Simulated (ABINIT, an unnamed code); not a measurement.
# Do two plane-wave codes agree on LiCl (Fm-3m)?, part 2 of 2

At matched settings, how closely do two programs agree for LiCl (Fm-3m)?

ABINIT 10.8.3 and the unnamed code; PBE and many-body steps on it, plane waves. Known limits of the many-body steps: not at the basis limit.

So far. Step 3 (Screening, 6×6×6 mesh, 256 bands, screening to 283 eV): Local fields lower ε∞ by 15 %. Step 4 (ABINIT, norm-conserving, Godby-Needs plasmon pole): The gap on the mesh goes from 6.28 eV to 9.03 eV, a correction of +2.75 eV.

### Step 6. ABINIT, norm-conserving, contour deformation

This step: G0W0 on PBE, plane waves, norm-conserving pseudopotentials.

Input file run.abi:

```
acell 3*1.0 Angstrom
rprim 
  0.000000000000 2.571500000000 2.571500000000
  2.571500000000 0.000000000000 2.571500000000
  2.571500000000 2.571500000000 -0.000000000000
ntypat 2
znucl 3 17
natom 2
typat 1 2
xred 
  0.000000000000 0.000000000000 0.000000000000
  0.500000000000 0.500000000000 0.500000000000
pp_dirpath "pseudos"
pseudos "Li.upf, Cl.upf"
ecut 33
ngkpt 6 6 6
nshiftk 1
shiftk 0 0 0
kptopt 1
chksymbreak 0
istwfk *1
occopt 1
irdwfk 1
optdriver 4
nband 256
gwcalctyp 2
ecutsigx 33
symsigma 1
nkptgw 1
kptgw 
  0.0000000000 0.0000000000 0.0000000000
bdgw 
  3 9
ecuteps 10.4
irdscr 1
indata_prefix "in"
outdata_prefix "out"
tmpdata_prefix "tmp"
```

Run with:

```console
> OMP_NUM_THREADS=1 mpirun -n 4 abinit run.abi > log
```

Numbers of over 12 decimals in the logs are rounded to 6 here.

Log:

```text
.Version 10.8.3 of ABINIT. v10.8.2 released Aug 2026.

 Symmetries : space group Fm -3 m (#225); Bravais cF (face-center cubic)
[... echo of the input left out ...]
== DATASET  1 ==================================================================
-   mpi_nproc: 4, omp_nthreads: 1 (-1 if OMP is not activated)

--- !DatasetInfo
iteration_state: {dtset: 1, }
dimensions: {natom: 2, nkpt: 16, mband: 256, nsppol: 1, nspinor: 1, nspden: 1, mpw: 2092, }
cutoff_energies: {ecut:  33.0, pawecutdg:  -1.0, }
electrons: {nelect:   1.00000000E+01, charge:   0.00000000E+00, occopt:   1.00000000E+00, tsmear:   1.00000000E-02, }

 SIGMA: Calculation of the GW corrections

 Based on a program developped by R.W. Godby, V. Olevano, G. Onida, and L. Reining.
 Incorporated in ABINIT by V. Olevano, G.-M. Rignanese, and M. Torrent.
.Using double precision arithmetic ; gwpc =  8

[... cell and pseudopotentials left out ...]
--------------------------------------------------------------------------------

 ==== K-mesh for the wavefunctions ====
 Number of points in the irreducible wedge :    16
[... list of points left out ...]
 Together with 48 symmetry operations and time-reversal symmetry
 yields   216 points in the full Brillouin Zone.

 ==== Q-mesh for screening function ====
 Number of points in the irreducible wedge :    16
[... list of points left out ...]
 Together with 48 symmetry operations and time-reversal symmetry
 yields   216 points in the full Brillouin Zone.

 vcoul_init : cutoff-mode = AUXILIARY_FUNCTION
 q-points for optical limit:   1
     1)      0.000010    0.000020    0.000030
 setmesh: FFT mesh size selected  =    36x   36x   36
          total number of points  =        46656

 Number of electrons calculated from density =   10.0000; Expected =   10.0000
[...]
number of symmetry operations                      48
 number of k-points in BZ                          216
 number of q-points in BZ                          216
 number of frequencies for dSigma/dE                 9
 frequency step for dSigma/dE [eV]                0.25
 number of omega for Sigma on real axis              0
 max omega for Sigma on real axis  [eV]           0.00
 zcut for avoiding poles [eV]                     0.10

 EPSILON^-1 parameters (SCR file):
 dimension of the eps^-1 matrix on file            339
 dimension of the eps^-1 matrix used               339
 number of plane-waves for wavefunctions          2085
 number of bands                                   256
 number of q-points in IBZ                          16
 number of frequencies                              24
 number of real frequencies                         16
 number of imag frequencies                          8

 matrix elements of self-energy operator (all in [eV])

 Perturbative Calculation

--- !SelfEnergy_ee
iteration_state: {dtset: 1, }
kpoint     : [   0.000,    0.000,    0.000, ]
spin       : 1
KS_gap     :    6.285
QP_gap     :    9.002
Delta_QP_KS:    2.717
data: !SigmaeeData |
     Band     E0 <VxcDFT>   SigX SigC(E0)      Z dSigC/dE  Sig(E)    E-E0       E
        3   0.193 -14.693 -19.029   1.754   0.791  -0.263 -16.737  -2.043  -1.851
        3   0.000   0.000   0.000   0.000   0.000   0.000   0.000   0.000   0.000
        4   0.193 -14.693 -19.029   1.754   0.791  -0.263 -16.737  -2.043  -1.851
[...]
9  11.985  -9.607  -4.365  -3.879   0.827  -0.209  -8.480   1.127  13.112
        9   0.000   0.000   0.000  -0.004   0.000   0.000  -0.004  -0.004  -0.004

== END DATASET(S) ==============================================================
================================================================================

 -outvars: echo values of variables after computation  --------
           etotal      0.0000000000E+00
            nband         256
             nkpt          16
          spgroup         225
 [... the other variables as echoed above ...]

 Calculation completed.
```

Numbers from this step:

```yaml
g0w0_gap_on_the_points_computed: 9.002 eV
starting_gap_on_the_mesh: 6.285 eV
k_of_the_valence_top: 0, 0, 0
k_of_the_conduction_bottom: 0, 0, 0
z_at_the_valence_top: 0.791
z_at_the_conduction_bottom: 0.841
least_direct_g0w0_gap_on_the_computed_points: 9.002 eV
```

Against G0W0 in ABINIT (6×6×6 mesh, 256 bands, screening to 283 eV, Godby-Needs plasmon pole), the gap moves by −0.028 eV.

### Step 7. The unnamed code, norm-conserving, Godby-Needs plasmon pole

This step: unnamed code; G0W0 on PBE, plane waves, norm-conserving pseudopotentials.

G0W0 replaces the xc potential by the self-energy, built once from these orbitals. Only a window of levels is corrected, while the sums run over the empty bands that the input names.

Input file input.yaml:

```yaml
crystal:
  lattice:
    - [0.0, 2.5715, 2.5715]
    - [2.5715, 0.0, 2.5715]
    - [2.5715, 2.5715, 0.0]
  atoms:
    - { symbol: Li, position: [0.0, 0.0, 0.0] }
    - { symbol: Cl, position: [0.5, 0.5, 0.5] }
kpoints:
  mp_grid: { grid: [6, 6, 6] }
hamiltonian:
  xc: pbe
  pseudopotentials: { kind: nc, accuracy: standard }
scf:
  occupations: { method: fixed }
gw:
  n_empty_bands: 251
  ecut_chi: 283.0
  qp_bands: [v2, c2]
  qp_kpoints: [[0.0, 0.0, 0.0]]
  screening: { model: godby_needs }
  pair_densities: pseudo
  plasmon_pole_fit_frequency: 20.1355
basis:
  ecutwfc: 897.98
```

Run with:

```console
> dft run input.yaml --threads 4 --pin off --max-ram 14745MiB --backend cpu --events-out ev --progress --plain --runs-dir out
```

Log:

```text
Warning: basis.ecutwfc = 897.98 eV is below the records' recommended 1006.821291 eV, and the density's cutoff is lower with it unless basis.ecutrho_ratio is high enough to keep the records' density cutoff: compare with a run at a higher cutoff
Engine: dft, x86_64-unknown-linux-gnu
Pseudopotentials: kind: nc
Pseudopotential: Li, nc, valence charge 3, recommended cutoff 1006.821291 eV (normal), Li.nc.paw (PseudoDojo's, or run here from an input of PseudoDojo's; its table is named by hamiltonian.pseudopotentials.accuracy)
Pseudopotential: Cl, nc, valence charge 7, recommended cutoff 789.130201 eV (normal), Cl.nc.paw (PseudoDojo's, or run here from an input of PseudoDojo's; its table is named by hamiltonian.pseudopotentials.accuracy)
Functional definition: PBE
  parameter kappa = 0.804
  parameter beta = 0.066725
  exchange = pbe_x(kappa = kappa, mu = beta*pi^2/3)
  correlation = pbe_c(beta = beta)
Crystal: 2 atoms, lattice volume = 34.009 Å³
Basis set: ecut = 897.98 eV, 2085 PW (Γ)
Bands: 9, of which v1, the nominal top of the filled ones, is band 5 counted from 1 (4 counted from 0)
Symmetry: 48 space group operations
Space group: Fm-3m (ITA 225), of the structure as read, at distance tolerance 3.2e-5 Å
k-points: 16 of 216
Non-local potential: Li, projectors of the file, l = 0: 2, l = 1: 2
Non-local potential: Cl, projectors of the file, l = 0: 2, l = 1: 2, l = 2: 2
Initial density: superposition of atomic densities (chi_scale 0.1, normalization cell, long waves kept (reshape's long-wave potential 0.00 eV rms))
Initial wavefunctions: pseudopotential atomic-orbital guess
Functional: x = pbe(κ = 0.804, μ = 0.219515), c = pbe(β = 0.066725)
SCF iter   1: F=—  HF=-646.018481 eV  |F-HF|=—  |Δ(HF+E_count)|=         —  Δρ=3.56e-2  dr2=2.16e-1  ethr=3.10e-3  ⟨swp⟩=5.0  Hψ=953  notcnv=0  defer=18
preconditioner: auto → none  [insulator: Δε(μ)=5.898 eV  Ē_g=13.801 eV  n_scr=8 (ndim 8)  ℏωp=18.0 eV  f_vac=0.000  ε∞_Penn≈2.7]
SCF iter   2: F=—  HF=-645.924830 eV  |F-HF|=—  |Δ(HF+E_count)|=   9.37e-2  Δρ=1.41e-2  dr2=4.06e-2  ethr=2.16e-3  ⟨swp⟩=2.3  Hψ=315  notcnv=0  defer=28
SCF iter   3: F=—  HF=-645.913917 eV  |F-HF|=—  |Δ(HF+E_count)|=   1.09e-2  Δρ=2.42e-3  dr2=1.03e-3  ethr=4.06e-4  ⟨swp⟩=2.5  Hψ=268  notcnv=0  defer=29
SCF iter   4: F=—  HF=-645.914020 eV  |F-HF|=—  |Δ(HF+E_count)|=   1.03e-4  Δρ=9.24e-4  dr2=8.97e-5  ethr=1.03e-5  ⟨swp⟩=3.4  Hψ=262  notcnv=0  defer=28
SCF iter   5: F=—  HF=-645.914119 eV  |F-HF|=—  |Δ(HF+E_count)|=   9.93e-5  Δρ=8.91e-5  dr2=1.06e-6  ethr=8.97e-7  ⟨swp⟩=2.0  Hψ=238  notcnv=0  defer=28
SCF iter   6: F=-645.914121 eV  HF=-645.914121 eV  |F-HF|=1.73e-8  |Δ(HF+E_count)|=   2.24e-6  Δρ=7.78e-6  dr2=9.23e-9  ethr=1.00e-9  ⟨swp⟩=7.2  Hψ=997  notcnv=0
SCF 1 converged in 6 iterations: F = -645.914121 eV  dr2 = 9.23e-9
NSCF: frozen V_eff on 16 k-points
G₀W₀ screening: q 1/16
[... further progress lines ...]
NSCF: frozen V_eff on 1 k-points
NSCF: frozen V_eff on 1 k-points
SCF converged after 6 iterations
Free energy (F): -645.914121 eV
Harris-Foulkes:  -645.914121 eV  (|F-HF|=1.73e-8)
Internal energy: -645.914121 eV  (E = F + TS)
E sigma→0 (E₀):  -645.914121 eV
Fermi energy:    1.600155 eV
--- Per-component energies (eV) ---
  E_band       = -104.123083
  E_kinetic    = 294.092731
  E_local      = -373.453000  (includes V_loc(G=0)·N_el)
  E_nonlocal   = -65.235369
  E_hartree    = 104.067839
  E_xc         = -169.042093
  E_vxc        = -167.662418  (∫ρ·V_xc dr)
  E_ewald      = -436.344230
  E_smearing   = -0.000000  (= −TS)
  E_closure    = -0.000000  (closes the sum)
  Σ components = -645.914121   (vs F -645.914121, Δ=0.00e0)
--- Band table (eV; the first three rows and the last of 16) ---
  k-point 0: bands = ["-41.8896", "-11.7691", "1.6002", "1.6002", "1.6002", "7.8845", "13.3925", "13.3925", "13.3925"]
  k-point 1: bands = ["-41.8888", "-11.6412", "0.7503", "1.5320", "1.5320", "8.5749", "12.4234", "12.9952", "12.9952"]
  k-point 2: bands = ["-41.8876", "-11.3635", "-0.5951", "1.4062", "1.4062", "8.6350", "11.5678", "11.5678", "13.2277"]
  k-point 15: bands = ["-41.8860", "-10.9788", "-0.8922", "-0.0278", "0.5447", "10.2627", "10.9467", "12.8547", "12.9507"]
--- G₀W₀: ω_p = 20.1355 eV, 216 q-points, 251 empty bands' worth ---
  eigenvalues of the whole cell's RPA ε∞ on this k-mesh (on a slab, of 1 + 4πα/V) = 2.7520, 2.7520, 2.7520; static W/v taken at q = 0 is 0.363372
  GN-PPA: 10285776/29067893 pairs with Re ω̃² < 0 across q-mesh
  bands read: the sum over 256 bands ends inside a degenerate multiplet in 2 slots, whose members it reads at an even weight; the widest, k=3: bands 256 to 257 (counted from 1) at 1/2 each
    ik  band        ε_KS         Σx   Σc(E_QP)       V_xc       Z   E_QP_lin       E_QP  E_QP is
     0     4      1.6002   -19.0593     2.3069   -14.6934  0.8013    -0.4876    -0.4587  root
     0     5      1.6002   -19.0593     2.3069   -14.6934  0.8013    -0.4876    -0.4587  root
     0     6      7.8845    -4.7323    -3.7719    -9.1700  0.8463     8.5528     8.5503  root
     0     7     13.3925    -4.3651    -4.0877    -9.6067  0.8421    14.5584    14.5464  root
```

The job ended after 21 s (4 threads; peak memory 1.5 GiB; 74 s of CPU time).

The column dr2 measures how far the density is from self-consistency, as an energy; F and HF (Harris–Foulkes) agree once it is small.

This step gave:

```
G0W0 gap on the points computed : 9.009 eV
starting gap on the mesh        : 6.284 eV
Z at the valence top            : 0.8013
Z at the conduction bottom      : 0.8463
k of the valence top            : 0, 0, 0
k of the conduction bottom      : 0, 0, 0
gap by the linearised equation  : 9.040 eV
```

Against G0W0 in ABINIT (6×6×6 mesh, 256 bands, screening to 283 eV, Godby-Needs plasmon pole), the gap moves by −0.021 eV.

### Step 8. The unnamed code, PAW, contour deformation

This step: G0W0 on PBE, plane waves, PAW.

input.yaml, the sections that differ from step 7:

```yaml
hamiltonian:
  xc: pbe
gw:
  n_empty_bands: 251
  ecut_chi: 283.0
  qp_bands: [v2, c2]
  qp_kpoints: [[0.0, 0.0, 0.0]]
  screening: { model: contour_deformation }
# crystal, kpoints, scf: as in step 7
# basis: removed
```

Log:

```text
[...]
Crystal: 2 atoms, lattice volume = 34.009 Å³
Basis set: ecut = 420 eV, 645 PW (Γ)
Bands: 9, of which v1, the nominal top of the filled ones, is band 5 counted from 1 (4 counted from 0)
Symmetry: 48 space group operations
[...]
k-points: 16 of 216
[...]
SCF iter   1: F=—  HF=-1287.833820 eV  |F-HF|=—  |Δ(HF+E_count)|=         —  Δρ=2.14e-4  dr2=1.50e-5  ethr=1.77e-3  ⟨swp⟩=5.2  Hψ=882  notcnv=0  defer=26
[...]
SCF iter   6: F=-1287.833748 eV  HF=-1287.833748 eV  |F-HF|=1.36e-12  |Δ(HF+E_count)|=  6.50e-11  Δρ=9.93e-8  dr2=4.32e-12  ethr=8.01e-12  ⟨swp⟩=4.1  Hψ=708  notcnv=0
SCF 1 converged in 6 iterations: F = -1287.833748 eV  dr2 = 4.32e-12
[...]
NSCF: frozen V_eff on 16 k-points
G₀W₀ screening: q 1/16
[... further progress lines ...]
[...]
SCF converged after 6 iterations
Free energy (F): -1287.833748 eV
[...]
Internal energy: -1287.833748 eV  (E = F + TS)
E sigma→0 (E₀):  -1287.833748 eV
Fermi energy:    1.637535 eV
[...]
--- Band table (eV; the first three rows and the last of 16) ---
[...]
--- G₀W₀: contour deformation, 6 samples at zero and on the imaginary axis and 2 off it, 216 q-points, 251 empty bands' worth ---
[...]
0     4      1.6375   -21.2805     2.2470   -17.1048  0.7987    -0.3264    -0.2912  root
     0     5      1.6375   -21.2805     2.2470   -17.1048  0.7987    -0.3264    -0.2912  root
     0     6      7.9209    -6.1887    -3.7453   -10.5886  0.8446     8.5785     8.5756  root
     0     7     13.4230    -4.5308    -4.1591    -9.8016  0.8326    14.5467    14.5346  root
```

It took 28 s on 4 threads; peak memory 0.5 GiB; 92 s of CPU time.

Numbers from this step:

```yaml
g0w0_gap_on_the_points_computed: 8.867 eV
starting_gap_on_the_mesh: 6.283 eV
z_at_the_valence_top: 0.7987
z_at_the_conduction_bottom: 0.8446
k_of_the_valence_top: 0, 0, 0
k_of_the_conduction_bottom: 0, 0, 0
gap_by_the_linearised_equation: 8.905 eV
```

Against G0W0 in ABINIT (6×6×6 mesh, 256 bands, screening to 283 eV, contour deformation), the gap moves by −0.135 eV.

### Step 9. The unnamed code, norm-conserving, contour deformation

This step: G0W0 on PBE, plane waves, norm-conserving pseudopotentials.

Edit input.yaml of step 8 so:

```diff
@@ -12,2 +12,3 @@
   xc: pbe
+  pseudopotentials: { kind: nc, accuracy: standard }
 scf:
@@ -20 +21,4 @@
   screening: { model: contour_deformation }
+  pair_densities: pseudo
+basis:
+  ecutwfc: 897.98
```

Log:

```text
[...]
Crystal: 2 atoms, lattice volume = 34.009 Å³
Basis set: ecut = 897.98 eV, 2085 PW (Γ)
Bands: 9, of which v1, the nominal top of the filled ones, is band 5 counted from 1 (4 counted from 0)
Symmetry: 48 space group operations
[...]
k-points: 16 of 216
[...]
E sigma→0 (E₀):  -645.914121 eV
Fermi energy:    1.600155 eV
[...]
--- Band table (eV; the first three rows and the last of 16) ---
[...]
0     4      1.6002   -19.0593     2.2037   -14.6934  0.7962    -0.6070    -0.5620  root
     0     5      1.6002   -19.0593     2.2037   -14.6934  0.7962    -0.6070    -0.5620  root
     0     6      7.8845    -4.7323    -3.8112    -9.1700  0.8437     8.5137     8.5110  root
     0     7     13.3925    -4.3651    -4.1671    -9.6067  0.8321    14.4782    14.4670  root
[key lines of the parts left out:]
SCF converged after 6 iterations
Free energy (F): -645.914121 eV
```

Elapsed: 34 s, on 4 threads; peak memory 0.83 GiB.

This step gave:

```yaml
g0w0_gap_on_the_points_computed: 9.073 eV
starting_gap_on_the_mesh: 6.284 eV
k_of_the_valence_top: 0, 0, 0
k_of_the_conduction_bottom: 0, 0, 0
gap_by_the_linearised_equation: 9.121 eV
```

Against G0W0 in ABINIT (6×6×6 mesh, 256 bands, screening to 283 eV, contour deformation), the gap moves by +0.071 eV.

### Step 10. Side by side

Times are wall times on the hardware named with each run, good to a factor of about two. A run's time includes the screening step that it read.

```tsv
run	mesh	bands	screening cutoff (eV)	DFT gap (eV)	gap on the mesh (eV)	direct (eV)	ε∞ used	time
ABINIT, norm-conserving, Godby-Needs plasmon pole	6×6×6	256	283	6.285	9.030	9.030	2.75	-
ABINIT, norm-conserving, contour deformation	6×6×6	256	283	6.285	9.002	9.002	2.78	-
unnamed code, norm-conserving, Godby-Needs plasmon pole	6×6×6	256	283	6.284	9.009	-	2.75	21 s
unnamed code, PAW, contour deformation	6×6×6	256	283	6.283	8.867	-	2.75	28 s
unnamed code, norm-conserving, contour deformation	6×6×6	256	283	6.284	9.073	-	2.75	34 s
```

### Step 11. What came out

| Item | Value |
| --- | --- |
| ABINIT, norm-conserving, Godby-Needs plasmon pole | 9.030 eV |
| ABINIT, norm-conserving, contour deformation | 9.002 eV |
| unnamed code, norm-conserving, Godby-Needs plasmon pole | 9.009 eV |
| unnamed code, PAW, contour deformation | 8.867 eV |
| unnamed code, norm-conserving, contour deformation | 9.073 eV |
| known limits | not at the basis limit |

In words: unnamed code, norm-conserving, Godby-Needs plasmon pole lies −0.021 eV from ABINIT, norm-conserving, Godby-Needs plasmon pole; the starts differ by −0.0002 eV and the shifts by −0.021 eV. The unnamed code solves the quasiparticle equation for its root while ABINIT linearises it; linearised, the unnamed code gives 9.040 eV, +0.010 eV from ABINIT. The unnamed code, PAW, contour deformation lies −0.135 eV from ABINIT, norm-conserving, contour deformation; the starts differ by −0.001 eV and the shifts by −0.134 eV. The unnamed code solves the quasiparticle equation for its root while ABINIT linearises it; linearised, the unnamed code gives 8.905 eV, −0.097 eV from ABINIT. The unnamed code, norm-conserving, contour deformation lies +0.071 eV from ABINIT, norm-conserving, contour deformation; the starts differ by −0.0002 eV and the shifts by +0.071 eV. The unnamed code solves the quasiparticle equation for its root while ABINIT linearises it; linearised, the unnamed code gives 9.121 eV, +0.119 eV from ABINIT. Rows with PAW differ in potentials and in the treatment of core-valence exchange; only pairs with norm-conserving files and the same frequency model test the programs themselves. The unnamed code builds its density on the GW mesh itself and its time holds the whole chain; ABINIT read a density from a denser mesh. Bands and cutoff are finite, so the gap is not at the basis limit. The miss can reach some tenths of an eV and take either sign; the mesh is an error of its own. In the G0W0 runs levels were corrected at 1 k point alone, so a gap called «on the mesh» is the least over those, and an edge elsewhere would be missed.

[Paths, hosts, dates, memory and timing lines, banners, echoed tables and standing remarks are left out of the program output.]

[Logs are printed without paths, hosts, clocks, repeated set-up lines and the standing remarks that a program may print on its own settings, such as how far it seeks lower states.]

[Runs of the session that timed out or met a known fault of the program may be left out.]

[Hosts, paths, dates, database ids (printed as entryN), source tags and the programs' standing remarks are cut or masked in the printed files.]

[G0W0 gaps are taken among the corrected bands and points alone; a level outside them can change the order at an edge.]

[Where the unnamed code stands beside ABINIT at settings called matched, ABINIT's density can come from a denser mesh and the files from another edition; pairs whose starting gaps differed by over 0.03 eV were left out, so agreement reads better than it is.]
